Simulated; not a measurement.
# Magnetic state of MnFeGe from several starts

Aim: find out whether MnFeGe carries moments, and which collinear order costs least.

Main program and level: unnamed code; PBEsol; plane-wave spin-polarised DFT, collinear, default PAW files, self-consistent single point.

## Step 1: Starting point

The structure is hexagonal, space group P6_3/mmc (No. 194). Conventional cell: a = 4.101 Å, b = 4.101 Å, c = 5.047 Å, α = 90.00°, β = 90.00°, γ = 120.00°. Mn has 2 Mn at 2.52 Å and 6 Ge at 2.68 Å and 6 Fe at 2.68 Å nearest. Nearest to Fe lie 5 Ge at 2.37 to 2.52 Å and 6 Mn at 2.68 Å. Nearest to Ge lie 5 Fe at 2.37 to 2.52 Å and 6 Mn at 2.68 Å. Farther neighbours are not listed.

## Step 2: Start 1: ferro ++++

A self-consistent run from these starting moments shows which magnetic state they lead to.

All moments start parallel, the simplest order.

Input file input.yaml:

```yaml
crystal:
  lattice:
    - [4.1007940954, 0.0, 0.0]
    - [-2.0503970477, 3.5513918623, 0.0]
    - [0.0, 0.0, 5.046899]
  atoms:
    - { symbol: Mn, position: [0.0, 0.0, 0.0], spin: 3.5 }
    - { symbol: Mn, position: [0.0, 0.0, 0.5], spin: 3.5 }
    - { symbol: Fe, position: [0.33333333, 0.66666667, 0.75], spin: 2.8 }
    - { symbol: Fe, position: [0.66666667, 0.33333333, 0.25], spin: 2.8 }
    - { symbol: Ge, position: [0.33333333, 0.66666667, 0.25] }
    - { symbol: Ge, position: [0.66666667, 0.33333333, 0.75] }
magnetization:
  spin_polarized: true
kpoints:
  mp_grid: { grid: [10, 10, 8] }
hamiltonian:
  xc: pbesol
scf:
  occupations: { method: fermi_dirac, width: 0.1 }
  lower_state_search: "off"
checkpoint:
  write: ground.run
  compress: false
  write_wavefunctions: false
  write_every: 100000
```

Launch:

```bash
$ dft run input.yaml --threads 4 --pin off --max-ram 8192MiB --backend cpu --events-out ev --progress --plain --runs-dir out
```

Numbers of over 12 decimals in the logs are rounded to 6 here.

Log:

```text
Engine: dft, aarch64-unknown-linux-gnu
Pseudopotentials: kind: paw
Pseudopotential: Mn, paw, valence charge 15, recommended cutoff 420 eV (normal), Mn.paw
Pseudopotential: Fe, paw, valence charge 16, recommended cutoff 420 eV (normal), Fe.paw
Pseudopotential: Ge, paw, valence charge 14, recommended cutoff 420 eV (normal), Ge.paw
Functional definition: PBEsol
  exchange = pbesol_x
  correlation = pbesol_c
Crystal: 6 atoms, lattice volume = 73.501 Å³
Basis set: ecut = 420 eV, 1409 PW (Γ)
Bands: 62, of which v1, the nominal top of the filled ones, is band 45 counted from 1 (44 counted from 0)
Symmetry: 24 space group operations
Space group: P63/mmc (ITA 194), of the structure as read, at distance tolerance 4.2e-5 Å
Magnetic group: BNS 194.263 (UNI 1493), of the structure as read, at distance tolerance 4.2e-5 Å
k-points: 70 of 800
Non-local potential: Mn, projectors of the file, l = 0: 3, l = 1: 2, l = 2: 3, l = 3: 1
Non-local potential: Fe, projectors of the file, l = 0: 3, l = 1: 2, l = 2: 3, l = 3: 1
Non-local potential: Ge, projectors of the file, l = 0: 2, l = 1: 2, l = 2: 3, l = 3: 1
PAW form: soft (Blöchl's): semilocal exchange-correlation on the pseudo side does not see the compensation charge
PAW frozen core: Mn, regenerated for the run's functional, and the local potential with it (the file was generated under x = pbe(κ = 0.804, μ = 0.219515), c = pbe(β = 0.066725))
PAW frozen core: Fe, regenerated for the run's functional, and the local potential with it (the file was generated under x = pbe(κ = 0.804, μ = 0.219515), c = pbe(β = 0.066725))
PAW frozen core: Ge, regenerated for the run's functional, and the local potential with it (the file was generated under x = pbe(κ = 0.804, μ = 0.219515), c = pbe(β = 0.066725))
PAW one-centre angular grid: Mn, 590 points (default); XC on 64 Gauss nodes
PAW one-centre angular grid: Fe, 590 points (default); XC on 64 Gauss nodes
PAW one-centre angular grid: Ge, 590 points (default); XC on 64 Gauss nodes
Initial density: superposition of atomic densities (chi_scale 0.1, normalization cell)
Starting moments: Σ|m| = 12.6 μB on 4 of 6 sites
Initial wavefunctions: pseudopotential atomic-orbital guess
Functional: x = pbesol(κ = 0.804, μ = 0.123457), c = pbesol(β = 0.046)
SCF iter   1: F=—  HF=-25142.326082 eV  |F-HF|=—  |Δ(HF+E_count)|=         —  Δρ=7.59e-2 (↑5.98e-2 ↓7.59e-2)  dr2=3.12e0  dr2_m=2.62e0  M=9.102 μB ∫|m|=9.558 μB  β_m=0.30  ethr=3.10e-3  ⟨swp⟩=5.5  Hψ=27790  notcnv=0  defer=71
preconditioner: auto → Kerker (q_TF=auto, 2.822 Å⁻¹)  [metal: Δε(μ)=0.001 eV  Ē_g=15.068 eV  σ=0.100 eV  W_gap=0.00  n_scr=22 (ndim 8)  ℏωp=33.0 eV  f_vac=0.000  D(μ)=6.86/eV (n_scr^D=84)]
spin=Collinear: Kerker preconditioning applied to the charge; magnetization (m = ρ↑ − ρ↓) channel mixes plain (no charge-response kernel on spin).
SCF iter   2: F=—  HF=-25142.676725 eV  |F-HF|=—  |Δ(HF+E_count)|=   3.51e-1  Δρ=5.87e-2 (↑5.65e-2 ↓5.87e-2)  dr2=5.60e0  dr2_m=9.67e-1  M=9.331 μB ∫|m|=9.789 μB  β_m=0.30  ethr=3.10e-3  ⟨swp⟩=2.2  Hψ=11699  notcnv=0  defer=645
SCF iter   3: F=—  HF=-25142.705911 eV  |F-HF|=—  |Δ(HF+E_count)|=   2.92e-2  Δρ=4.52e-2 (↑4.52e-2 ↓4.46e-2)  dr2=1.02e0  dr2_m=1.17e0  M=8.628 μB ∫|m|=9.161 μB  β_m=0.30  ethr=3.10e-3  ⟨swp⟩=2.0  Hψ=9554  notcnv=0  defer=644
SCF iter   4: F=—  HF=-25142.615529 eV  |F-HF|=—  |Δ(HF+E_count)|=   9.04e-2  Δρ=2.99e-2 (↑2.99e-2 ↓2.86e-2)  dr2=7.92e-2  dr2_m=5.62e-1  M=8.589 μB ∫|m|=9.137 μB  β_m=0.30  ethr=1.14e-3  ⟨swp⟩=2.1  Hψ=13492  notcnv=0  defer=642
SCF iter   5: F=—  HF=-25142.692929 eV  |F-HF|=—  |Δ(HF+E_count)|=   7.74e-2  Δρ=2.68e-2 (↑2.59e-2 ↓2.68e-2)  dr2=1.52e-2  dr2_m=4.62e-1  M=8.339 μB ∫|m|=8.903 μB  β_m=0.30  ethr=8.80e-5  ⟨swp⟩=2.6  Hψ=14696  notcnv=0  defer=613
SCF iter   6: F=—  HF=-25142.748268 eV  |F-HF|=—  |Δ(HF+E_count)|=   5.53e-2  Δρ=2.20e-2 (↑2.20e-2 ↓2.19e-2)  dr2=1.08e-3  dr2_m=3.24e-1  M=8.188 μB ∫|m|=8.757 μB  β_m=0.30  ethr=1.69e-5  ⟨swp⟩=2.0  Hψ=13692  notcnv=0  defer=613
SCF iter   7: F=—  HF=-25142.788885 eV  |F-HF|=—  |Δ(HF+E_count)|=   4.06e-2  Δρ=2.06e-2 (↑2.01e-2 ↓2.06e-2)  dr2=2.24e-2  dr2_m=2.74e-1  M=7.998 μB ∫|m|=8.570 μB  β_m=0.30  ethr=1.20e-6  ⟨swp⟩=2.0  Hψ=14311  notcnv=0  defer=613
SCF iter   8: F=—  HF=-25142.818500 eV  |F-HF|=—  |Δ(HF+E_count)|=   2.96e-2  Δρ=1.76e-2 (↑1.76e-2 ↓1.76e-2)  dr2=1.01e-2  dr2_m=2.07e-1  M=7.863 μB ∫|m|=8.432 μB  β_m=0.30  ethr=1.20e-6  ⟨swp⟩=2.0  Hψ=14510  notcnv=0  defer=613
SCF iter   9: F=—  HF=-25142.839903 eV  |F-HF|=—  |Δ(HF+E_count)|=   2.14e-2  Δρ=1.48e-2 (↑1.48e-2 ↓1.47e-2)  dr2=6.03e-4  dr2_m=1.47e-1  M=7.763 μB ∫|m|=8.328 μB  β_m=0.30  ethr=1.20e-6  ⟨swp⟩=2.0  Hψ=13069  notcnv=0  defer=607
SCF iter  10: F=—  HF=-25142.856167 eV  |F-HF|=—  |Δ(HF+E_count)|=   1.63e-2  Δρ=1.40e-2 (↑1.40e-2 ↓1.40e-2)  dr2=7.76e-3  dr2_m=1.31e-1  M=7.628 μB ∫|m|=8.187 μB  β_m=0.30  ethr=6.70e-7  ⟨swp⟩=2.0  Hψ=13565  notcnv=0  defer=607
[...]
spin-set hold released at iteration 12 (site moments contracting): the magnetisation degrees of freedom join the quasi-Newton model from the next iteration; the mixer history was flushed
[...]
SCF iter  19: F=—  HF=-25142.936405 eV  |F-HF|=—  |Δ(HF+E_count)|=   5.37e-3  Δρ=4.37e-3 (↑1.25e-3 ↓4.37e-3)  dr2=1.70e-2  dr2_m=3.05e-3  M=6.324 μB ∫|m|=6.759 μB  β_m=0.71  ethr=6.70e-7  ⟨swp⟩=2.2  Hψ=14869  notcnv=0  defer=590
SCF iter  20: F=—  HF=-25142.938039 eV  |F-HF|=—  |Δ(HF+E_count)|=   1.63e-3  Δρ=1.35e-3 (↑1.17e-3 ↓1.35e-3)  dr2=2.18e-4  dr2_m=9.93e-4  M=6.203 μB ∫|m|=6.626 μB  β_m=0.79  ethr=6.70e-7  ⟨swp⟩=2.2  Hψ=15005  notcnv=0  defer=585
SCF iter  21: F=—  HF=-25142.940202 eV  |F-HF|=—  |Δ(HF+E_count)|=   2.16e-3  Δρ=1.43e-3 (↑1.43e-3 ↓4.10e-4)  dr2=2.68e-3  dr2_m=2.21e-4  M=6.007 μB ∫|m|=6.419 μB  β_m=0.87  ethr=2.42e-7  ⟨swp⟩=2.8  Hψ=15867  notcnv=0  defer=585
SCF iter  22: F=—  HF=-25142.940873 eV  |F-HF|=—  |Δ(HF+E_count)|=   6.71e-4  Δρ=1.12e-3 (↑1.12e-3 ↓5.00e-4)  dr2=2.25e-3  dr2_m=8.02e-5  M=5.893 μB ∫|m|=6.300 μB  β_m=0.91  ethr=2.42e-7  ⟨swp⟩=2.2  Hψ=15275  notcnv=0  defer=576
SCF iter  23: F=—  HF=-25142.941085 eV  |F-HF|=—  |Δ(HF+E_count)|=   2.11e-4  Δρ=3.97e-4 (↑3.05e-4 ↓3.97e-4)  dr2=3.79e-4  dr2_m=1.93e-5  M=5.738 μB ∫|m|=6.145 μB  β_m=0.84  ethr=2.42e-7  ⟨swp⟩=2.7  Hψ=15339  notcnv=0  defer=576
SCF iter  24: F=—  HF=-25142.941064 eV  |F-HF|=—  |Δ(HF+E_count)|=   2.04e-5  Δρ=2.25e-4 (↑2.25e-4 ↓7.04e-5)  dr2=6.69e-5  dr2_m=4.47e-6  M=5.743 μB ∫|m|=6.150 μB  β_m=0.92  ethr=2.42e-7  ⟨swp⟩=2.0  Hψ=10151  notcnv=0  defer=580
SCF iter  25: F=—  HF=-25142.941077 eV  |F-HF|=—  |Δ(HF+E_count)|=   1.28e-5  Δρ=9.67e-5 (↑9.67e-5 ↓7.74e-5)  dr2=2.10e-5  dr2_m=1.27e-7  M=5.765 μB ∫|m|=6.172 μB  β_m=0.73  ethr=7.44e-8  ⟨swp⟩=2.0  Hψ=10760  notcnv=0  defer=580
SCF iter  26: F=—  HF=-25142.941076 eV  |F-HF|=—  |Δ(HF+E_count)|=   1.18e-6  Δρ=1.69e-5 (↑1.69e-5 ↓1.37e-5)  dr2=3.72e-7  dr2_m=7.54e-8  M=5.771 μB ∫|m|=6.178 μB  β_m=0.81  ethr=2.33e-8  ⟨swp⟩=1.6  Hψ=9062  notcnv=0  defer=580
SCF iter  27: F=—  HF=-25142.941076 eV  |F-HF|=—  |Δ(HF+E_count)|=   1.39e-8  Δρ=2.47e-5 (↑1.68e-5 ↓2.47e-5)  dr2=1.41e-6  dr2_m=3.96e-8  M=5.768 μB ∫|m|=6.175 μB  β_m=0.81  ethr=4.13e-10  ⟨swp⟩=2.3  Hψ=14193  notcnv=0  defer=580
SCF iter  28: F=-25142.941076 eV  HF=-25142.941076 eV  |F-HF|=8.53e-9  |Δ(HF+E_count)|=   2.20e-9  Δρ=3.69e-6 (↑3.69e-6 ↓3.40e-6)  dr2=1.04e-8  dr2_m=4.34e-9  M=5.769 μB ∫|m|=6.176 μB  ethr=1.11e-10  ⟨swp⟩=1.2  Hψ=19853  notcnv=0
SCF 1 converged in 28 iterations: F = -25142.941076 eV  dr2 = 1.04e-8
  greatest PAW one-centre occupation: 1.001 electrons in one spin orbital (limit 2), on the Fe atom at site 3 (counted from 0), in its partial waves of l = 1
SCF converged after 28 iterations
Magnetization: 5.7694 μB (47.8847 up, 42.1153 down)
Absolute magnetization: 6.1790 μB (∫|ρ↑−ρ↓|, with the PAW one-centre terms)
Spin contamination: 0.2853 ħ² per cell (⟨S²⟩ above its minimum at these occupations)
Per-site moments (μB) at R_I (Å): [(2.336300, 1.04092291875), (2.336300, 1.04092291875), (0.528109, 0.976633), (0.528109, 0.976633), (-0.048372, 0.976633), (-0.048372, 0.976633)]
Free energy (F): -25142.941076 eV
Harris-Foulkes:  -25142.941076 eV  (|F-HF|=8.53e-9)
Internal energy: -25142.769136 eV  (E = F + TS)
E sigma→0 (E₀):  -25142.855106 eV
Entropy (-TS):   -0.171940 eV (-28.657 meV/atom)
Fermi energy:    17.594844 eV
--- Per-component energies (eV) ---
  E_band       = -882.216160
  E_kinetic    = 1552.665219
  E_local      = -11353.195552  (includes V_loc(G=0)·N_el)
  E_nonlocal   = 1768.824213
  E_hartree    = 4852.855032
  E_xc         = -615.447105
  E_vxc        = -729.996231  (∫ρ·V_xc dr)
  E_paw        = -9173.806810  (= ΣΔE_a)
  E_vpaw       = -1826.233724  (= ΣTr[D̂ρ^β])
  E_aug_tail   = 0.002307  (compensation charges beyond the density's cutoff)
  E_ewald      = -12177.200017
  E_core_change = 2.533576  (= ΣΔE_core)
  E_smearing   = -0.171940  (= −TS)
  E_closure    = -0.000000  (closes the sum)
  Σ components = -25142.941076   (vs F -25142.941076, Δ=0.00e0)
```

Elapsed: 19 s, on 4 threads of Arm Neoverse V2, shared host; peak memory 0.73 GiB.

Site moment by atom:

```tsv
atom	site moment (μB)
Mn1	2.34
Mn2	2.34
Fe3	0.53
Fe4	0.53
Ge5	-0.05
Ge6	-0.05
```

The run ends ferromagnetic, with moments up to 2.34 μB.

## Step 3: Order 2, typed as antiferro +−+−

Opposed moments come next; the k mesh has the same density, so that energies compare.

input.yaml, the sections that differ from step 2:

```yaml
crystal:
  lattice:
    - [4.1007940954, 0.0, 0.0]
    - [-2.0503970477, 3.5513918623, 0.0]
    - [0.0, 0.0, 5.046899]
  atoms:
    - { symbol: Mn, position: [0.0, 0.0, 0.0], spin: 3.5 }
    - { symbol: Mn, position: [0.0, 0.0, 0.5], spin: -3.5 }
    - { symbol: Fe, position: [0.33333333, 0.66666667, 0.75], spin: 2.8 }
    - { symbol: Fe, position: [0.66666667, 0.33333333, 0.25], spin: -2.8 }
    - { symbol: Ge, position: [0.33333333, 0.66666667, 0.25] }
    - { symbol: Ge, position: [0.66666667, 0.33333333, 0.75] }
# magnetization, kpoints, hamiltonian, scf, checkpoint: as in step 2
```

Log:

```text
[...]
Crystal: 6 atoms, lattice volume = 73.501 Å³
Basis set: ecut = 420 eV, 1409 PW (Γ)
Bands: 62, of which v1, the nominal top of the filled ones, is band 45 counted from 1 (44 counted from 0)
Symmetry: 6 space group operations
[...]
k-points: 94 of 800 (time reversal used)
[...]
Starting moments: Σ|m| = 12.6 μB on 4 of 6 sites
Starting magnetic order: altermagnet, g-wave, bulk spin-momentum locking; spin-degenerate planes through Γ normal to [0 0 1], [1 -1 0], [1 2 0], [2 1 0] of the run's lattice
[...]
SCF iter   1: F=—  HF=-25142.551706 eV  |F-HF|=—  |Δ(HF+E_count)|=         —  Δρ=8.31e-2 (↑8.31e-2 ↓8.31e-2)  dr2=7.62e0  dr2_m=3.29e0  M=0.000 μB ∫|m|=9.353 μB  β_m=0.30  ethr=3.10e-3  ⟨swp⟩=4.8  Hψ=37066  notcnv=0  defer=303
[...]
SCF iter  30: F=-25142.893467 eV  HF=-25142.893467 eV  |F-HF|=1.78e-8  |Δ(HF+E_count)|=   1.21e-9  Δρ=2.95e-6 (↑2.95e-6 ↓2.36e-6)  dr2=1.81e-8  dr2_m=1.14e-9  M=0.000 μB ∫|m|=6.000 μB  ethr=8.61e-11  ⟨swp⟩=1.1  Hψ=32423  notcnv=0
SCF 1 converged in 30 iterations: F = -25142.893467 eV  dr2 = 1.81e-8
[...]
SCF converged after 30 iterations
an eigenvalue changed by more than its tolerance at an iteration that met the thresholds in force, so the SCF went on 1 time: the last check found none over its tolerance
Magnetization: 0.0003 μB (45.0001 up, 44.9999 down)
Absolute magnetization: 6.1519 μB (∫|ρ↑−ρ↓|, with the PAW one-centre terms)
[...]
Per-site moments (μB) at R_I (Å): [(2.636421, 1.04092291875), (-2.636504, 1.04092291875), (0.000212337, 0.976633), (0.000132663, 0.976633), (-3.5457402293895313e-6, 0.976633), (-4.171590542513964e-6, 0.976633)]
Free energy (F): -25142.893467 eV
[...]
Internal energy: -25142.703186 eV  (E = F + TS)
E sigma→0 (E₀):  -25142.798327 eV
Entropy (-TS):   -0.190281 eV (-31.714 meV/atom)
Fermi energy:    17.756525 eV
[...]
```

Elapsed: 54 s, on 4 threads; peak memory 0.87 GiB; 3.5 min of CPU time.

Site moment by atom:

```tsv
atom	site moment (μB)
Mn1	2.64
Mn2	-2.64
Fe3	0.00
Fe4	0.00
Ge5	0.00
Ge6	0.00
```

The run ends antiferromagnetic, with moments up to 2.64 μB; some typed moments fell under 0.15 μB, 7.93 meV an atom above the first run in free energy.

## Step 4: Start 3: antiferro q=(0,1/2,0) +−−++−+−

Wavevectors q are in fractions of the reciprocal vectors of the first cell as typed.

This order needs a doubled cell of 12 atoms.

input.yaml, the sections that differ from step 3:

```yaml
crystal:
  lattice:
    - [4.1007940954, 0.0, 0.0]
    - [-4.1007940954, 7.1027837246, 0.0]
    - [0.0, 0.0, 5.046899]
  atoms:
    - { symbol: Mn, position: [0.0, 0.0, 0.0], spin: 3.5 }
    - { symbol: Mn, position: [0.0, 0.5, 0.0], spin: -3.5 }
    - { symbol: Mn, position: [0.0, 0.0, 0.5], spin: -3.5 }
    - { symbol: Mn, position: [0.0, 0.5, 0.5], spin: 3.5 }
    - { symbol: Fe, position: [0.33333333, 0.333333335, 0.75], spin: 2.8 }
    - { symbol: Fe, position: [0.33333333, 0.833333335, 0.75], spin: -2.8 }
    - { symbol: Fe, position: [0.66666667, 0.166666665, 0.25], spin: 2.8 }
    - { symbol: Fe, position: [0.66666667, 0.666666665, 0.25], spin: -2.8 }
    - { symbol: Ge, position: [0.33333333, 0.333333335, 0.25] }
    - { symbol: Ge, position: [0.33333333, 0.833333335, 0.25] }
    - { symbol: Ge, position: [0.66666667, 0.166666665, 0.75] }
    - { symbol: Ge, position: [0.66666667, 0.666666665, 0.75] }
kpoints:
  mp_grid: { grid: [10, 5, 8] }
# magnetization, hamiltonian, scf, checkpoint: as in step 3
```

Log:

```text
[...]
Crystal: 12 atoms, lattice volume = 147.001 Å³
Basis set: ecut = 420 eV, 2855 PW (Γ)
Bands: 124, of which v1, the nominal top of the filled ones, is band 90 counted from 1 (89 counted from 0)
Symmetry: 4 space group operations
[...]
k-points: 90 of 400 (time reversal used)
[...]
Starting moments: Σ|m| = 25.2 μB on 8 of 12 sites
[...]
Free energy (F): -50285.786764 eV
[...]
Internal energy: -50285.419247 eV  (E = F + TS)
E sigma→0 (E₀):  -50285.603006 eV
Entropy (-TS):   -0.367517 eV (-30.626 meV/atom)
Fermi energy:    17.742638 eV
[...]
[key lines of the parts left out:]
SCF converged after 23 iterations
Magnetization: 0.0000 μB (90.0000 up, 90.0000 down)
```

Wall time 100 s (4 threads); peak memory 2 GiB.

Site moment by atom:

```tsv
atom	site moment (μB)
Mn1	2.58
Mn2	-2.58
Mn3	-2.58
Mn4	2.58
Fe5	0.00
Fe6	0.00
Fe7	0.00
Fe8	0.00
Ge9	0.00
Ge10	0.00
Ge11	0.00
Ge12	0.00
```

The run ends antiferromagnetic, with moments up to 2.58 μB; some typed moments fell under 0.15 μB, 7.95 meV an atom above the first run in free energy.

[end of part 1 of 2]

[Logs and program files are shortened in this print: banners, set-up blocks, solver, clock and traceback lines can be left out without a mark of their own.]

[Logs are printed without paths, hosts, clocks, repeated set-up lines and the standing remarks that a program may print on its own settings, such as how far it seeks lower states.]

[Hosts, paths, dates, database ids (printed as entryN), source tags and the programs' standing remarks are cut or masked in the printed files.]

[Where a cell is said to come from a database of computed structures, the database is the Materials Project.]
